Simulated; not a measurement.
# Magnetic state of KCrF3 from several starts

A self-consistent run ends on one state, which hangs on the start. Several orders of KCrF3 are therefore started and their energies compared.

Main program and level: unnamed code; PBEsol with U = 2.8 eV on Cr d; plane-wave spin-polarised DFT, collinear, default PAW files, self-consistent single point.

This is a report of a sequence of runs, with most program output left out.

In doubt: warnings of the run leave room for a lower electronic state (step 5), so energies may not be the lowest and differences between runs may mislead.

## Step 1: The structure

The structure is cubic, space group Pm-3m (No. 221). The conventional cell has a = 4.220 Å, b = 4.220 Å, c = 4.220 Å, α = 90.00°, β = 90.00°, γ = 90.00°. Nearest to K lie 12 F at 2.98 Å. Cr has 6 F at 2.11 Å nearest. Nearest to F lie 2 Cr at 2.11 Å and 4 K at 2.98 Å. Farther neighbours and most contacts between anions are not listed.

## Step 2: Order 1, typed as ferro +

The first start has every moment pointing the same way.

File input.yaml:

```yaml
crystal:
  lattice:
    - [4.219636, 0.0, 0.0]
    - [0.0, 4.219636, 0.0]
    - [0.0, 0.0, 4.219636]
  atoms:
    - { symbol: K, position: [0.5, 0.5, 0.5] }
    - { symbol: Cr, position: [0.0, 0.0, 0.0], spin: 3.0 }
    - { symbol: F, position: [0.5, 0.0, 0.0] }
    - { symbol: F, position: [0.0, 0.0, 0.5] }
    - { symbol: F, position: [0.0, 0.5, 0.0] }
magnetization:
  spin_polarized: true
kpoints:
  mp_grid: { grid: [8, 8, 8] }
hamiltonian:
  xc: pbesol
  hubbard:
    sites: [{ species: Cr, l: d, u_eff: 2.8 }]
    projectors: ortho-atomic
scf:
  occupations: { method: fermi_dirac, width: 0.05 }
checkpoint:
  write: ground.run
  compress: false
  write_wavefunctions: false
  write_every: 100000
```

Started as:

```
> dft run input.yaml --threads 4 --pin off --max-ram 8192MiB --backend cpu --events-out ev --progress --plain --runs-dir out
```

Elapsed: 75 s, on 4 threads of Arm Neoverse V2, shared host; peak memory 1.1 GiB; 4.9 min of CPU time.

Site moment by atom:

```tsv
atom	site moment (μB)
K1	0.00
Cr2	3.27
F3	0.00
F4	0.00
F5	0.00
```

The run ends ferromagnetic, with moments up to 3.27 μB.

## Step 3: Start 2: antiferro q=(1/2,1/2,1/2) +−

Wavevectors q are in fractions of the reciprocal vectors of the first cell as typed.

Now an order with opposed moments, at the same cutoff and smearing.

To compare like with like, the orbital state of the lowest run so far is carried over.

The cell is doubled to 10 atoms to hold this order.

File input.yaml:

```yaml
crystal:
  lattice:
    - [8.439272, 0.0, 0.0]
    - [4.219636, 4.219636, 0.0]
    - [4.219636, 0.0, 4.219636]
  atoms:
    - { symbol: K, position: [0.75, 0.5, 0.5] }
    - { symbol: K, position: [0.25, 0.5, 0.5] }
    - { symbol: Cr, position: [0.0, 0.0, 0.0], spin: 3.0 }
    - { symbol: Cr, position: [0.5, 0.0, 0.0], spin: -3.0 }
    - { symbol: F, position: [0.25, 0.0, 0.0] }
    - { symbol: F, position: [0.75, 0.0, 0.0] }
    - { symbol: F, position: [0.75, 0.0, 0.5] }
    - { symbol: F, position: [0.25, 0.0, 0.5] }
    - { symbol: F, position: [0.75, 0.5, 0.0] }
    - { symbol: F, position: [0.25, 0.5, 0.0] }
magnetization:
  spin_polarized: true
kpoints:
  mp_grid: { grid: [4, 8, 8] }
hamiltonian:
  xc: pbesol
  hubbard:
    occupation_matrices:
      a1_more:
        matrix:
          - [0.5999, 0.0, 0.0, 0.0, 0.0]
          - [0.0, 0.9931, 0.0, 0.0, 0.0]
          - [0.0, 0.0, 0.9931, 0.0, 0.0]
          - [0.0, 0.0, 0.0, 0.5999, 0.0]
          - [0.0, 0.0, 0.0, 0.0, 0.9931]
      a1_less:
        matrix:
          - [0.0897, 0.0, 0.0, 0.0, 0.0]
          - [0.0, 0.0389, 0.0, 0.0, 0.0]
          - [0.0, 0.0, 0.0389, 0.0, 0.0]
          - [0.0, 0.0, 0.0, 0.0897, 0.0]
          - [0.0, 0.0, 0.0, 0.0, 0.0389]
    sites:
      - { site: 2, l: d, u_eff: 2.8, starting_ns: [{ spin: up, occupation_matrix: a1_more }, { spin: down, occupation_matrix: a1_less }] }
      - { site: 3, l: d, u_eff: 2.8, starting_ns: [{ spin: up, occupation_matrix: a1_less }, { spin: down, occupation_matrix: a1_more }] }
    projectors: ortho-atomic
scf:
  occupations: { method: fermi_dirac, width: 0.05 }
  lower_state_search: "off"
checkpoint:
  write: ground.run
  compress: false
  write_wavefunctions: false
  write_every: 100000
output:
  write_density: true
  write_potential: true
  elf: true
  volumetric_format: npy
```

The job ended after 3.5 s (4 threads; peak memory 0.73 GiB).

Site moment by atom:

```tsv
atom	site moment (μB)
K1	0.00
K2	0.00
Cr3	3.22
Cr4	-3.22
F5	0.00
F6	0.00
F7	0.00
F8	0.00
F9	0.00
F10	0.00
```

The run ends antiferromagnetic, with moments up to 3.22 μB, 73.2 meV an atom above the first run in free energy.

## Step 4: Start 3: antiferro q=(0,1/2,1/2) +−

The density is converged from the given moments; the state reached depends on that start.

To compare like with like, the orbital state of the lowest run so far is carried over.

This order needs a doubled cell of 10 atoms.

This run holds the same structure in another cell (a 8.439 → 4.220 Å, b 5.967 → 8.439 Å, α 60.0 → 45.0°, β 45.0 → 90.0°, γ 45.0 → 90.0°).

input.yaml, the sections that differ from step 3:

```yaml
crystal:
  lattice:
    - [4.219636, 0.0, 0.0]
    - [0.0, 8.439272, 0.0]
    - [0.0, 4.219636, 4.219636]
  atoms:
    - { symbol: K, position: [0.5, 0.0, 0.5] }
    - { symbol: K, position: [0.5, 0.5, 0.5] }
    - { symbol: Cr, position: [0.0, 0.0, 0.0], spin: 3.0 }
    - { symbol: Cr, position: [0.0, 0.5, 0.0], spin: -3.0 }
    - { symbol: F, position: [0.5, 0.0, 0.0] }
    - { symbol: F, position: [0.5, 0.5, 0.0] }
    - { symbol: F, position: [0.0, 0.75, 0.5] }
    - { symbol: F, position: [0.0, 0.25, 0.5] }
    - { symbol: F, position: [0.0, 0.25, 0.0] }
    - { symbol: F, position: [0.0, 0.75, 0.0] }
kpoints:
  mp_grid: { grid: [8, 4, 8] }
# magnetization, hamiltonian, scf, checkpoint: as in step 3
# output: removed
```

The job ended after 51 s (4 threads; peak memory 1.5 GiB).

Site moment by atom:

```tsv
atom	site moment (μB)
K1	0.00
K2	0.00
Cr3	3.21
Cr4	-3.21
F5	0.00
F6	0.00
F7	0.00
F8	0.00
F9	0.00
F10	0.00
```

The run ends antiferromagnetic, with moments up to 3.21 μB, 14.4 meV an atom above the first run in free energy.

## Step 5: Run 4 (antiferro q=(0,0,1/2) +−)

To compare like with like, the orbital state of the lowest run so far is carried over.

This order needs a doubled cell of 10 atoms.

This run holds the same structure in another cell (b 8.439 → 4.220 Å, c 5.967 → 8.439 Å, α 45.0 → 90.0°).

input.yaml, the sections that differ from step 4:

```yaml
crystal:
  lattice:
    - [4.219636, 0.0, 0.0]
    - [0.0, 4.219636, 0.0]
    - [0.0, 0.0, 8.439272]
  atoms:
    - { symbol: K, position: [0.5, 0.5, 0.25] }
    - { symbol: K, position: [0.5, 0.5, 0.75] }
    - { symbol: Cr, position: [0.0, 0.0, 0.0], spin: 3.0 }
    - { symbol: Cr, position: [0.0, 0.0, 0.5], spin: -3.0 }
    - { symbol: F, position: [0.5, 0.0, 0.0] }
    - { symbol: F, position: [0.5, 0.0, 0.5] }
    - { symbol: F, position: [0.0, 0.0, 0.25] }
    - { symbol: F, position: [0.0, 0.0, 0.75] }
    - { symbol: F, position: [0.0, 0.5, 0.0] }
    - { symbol: F, position: [0.0, 0.5, 0.5] }
kpoints:
  mp_grid: { grid: [8, 8, 4] }
# magnetization, hamiltonian, scf, checkpoint: as in step 4
```

The job ended after 9.7 s (4 threads; peak memory 0.92 GiB; 38 s of CPU time).

The run ends antiferromagnetic, with moments up to 3.26 μB, 19.0 meV an atom above the first run in free energy.

## Step 6: The states side by side

Lowest of the starts tried; no proof of the ground state. Ranking, by row:

```tsv
typed order	final state	order kept	energy over the lowest (meV an atom)	energy (meV a magnetic atom)	largest moment (μB)	net moment (μB a cell)	atoms
ferro +	ferromagnetic	yes	0	0	3.275	4	5
antiferro q=(0,1/2,1/2) +-	antiferromagnetic	yes	14.42	72.08	3.205	0	10
antiferro q=(0,0,1/2) +-	antiferromagnetic	yes	19.04	95.21	3.263	0	10
antiferro q=(1/2,1/2,1/2) +-	antiferromagnetic	yes	73.2	366	3.225	0	10
```

## Step 7: Check by the couplings

Couplings from a run on the lowest state (constrained moments), the nearest shells, then any above a tenth of the largest J:

```tsv
pair	distance (Å)	mean J (meV)	range within the shell (meV)
Cr–Cr	4.22	15.0	0
Cr–Cr	5.97	0.0795	0
Cr–Cr	7.31	7.7e-4	0
Cr–Cr	8.44	0.624	0
Cr–Cr	9.44	0.00523	0
```

With E = −Σ J e·e over ordered pairs, summed pair by pair out to 10.34 Å, the orders cost (meV a magnetic atom):

```tsv
typed order	self-consistent	from the couplings
ferro +	0.0	0.0
antiferro q=(0,1/2,1/2) +-	72.1	121.7
antiferro q=(0,0,1/2) +-	95.2	61.5
antiferro q=(1/2,1/2,1/2) +-	366.0	180.6
```

## Step 8: Outcome

| Quantity | Value |
| --- | --- |
| lowest state found | ferromagnetic (typed ferro +) |
| largest site moment in that state | 3.27 μB |
| net moment a cell in that state | 4 μB |
| next state | antiferromagnetic, 72.1 meV a magnetic atom higher |

In words: Of the runs that finished, the ferromagnetic state from the start «ferro +» lies lowest, with moments up to 3.27 μB, 72 meV a magnetic atom below the next, an antiferromagnetic state. The moments on Cr change by no more than 3 % between the orders, so they keep their size. The couplings rank the orders otherwise than the self-consistent runs; why was not tested.

To bear in mind: Only free energies at a smearing of 0.05 eV are compared; with states at the Fermi level the differences shift at zero width. Only 4 distinct collinear end states were compared; further patterns, canted and longer-period orders are not in the ranking. The cell is a computed entry of a database, at its computed volume; whether it is the phase that this substance takes at low temperature was not checked, so the results belong to this structure alone. This state has no gap, for one spin at least. Whether the real crystal is a metal was not checked: correlation or a distortion that this level or cell lacks can open a gap in such compounds, and a U can create order in a metal.

[Logs and program files are shortened in this print: banners, set-up blocks, solver, clock and traceback lines can be left out without a mark of their own.]

[Logs are printed without paths, hosts, clocks, repeated set-up lines and the standing remarks that a program may print on its own settings, such as how far it seeks lower states.]

[Hosts, paths, dates, database ids (printed as entryN), source tags and the programs' standing remarks are cut or masked in the printed files.]

[Where a cell is said to come from a database of computed structures, the database is the Materials Project.]
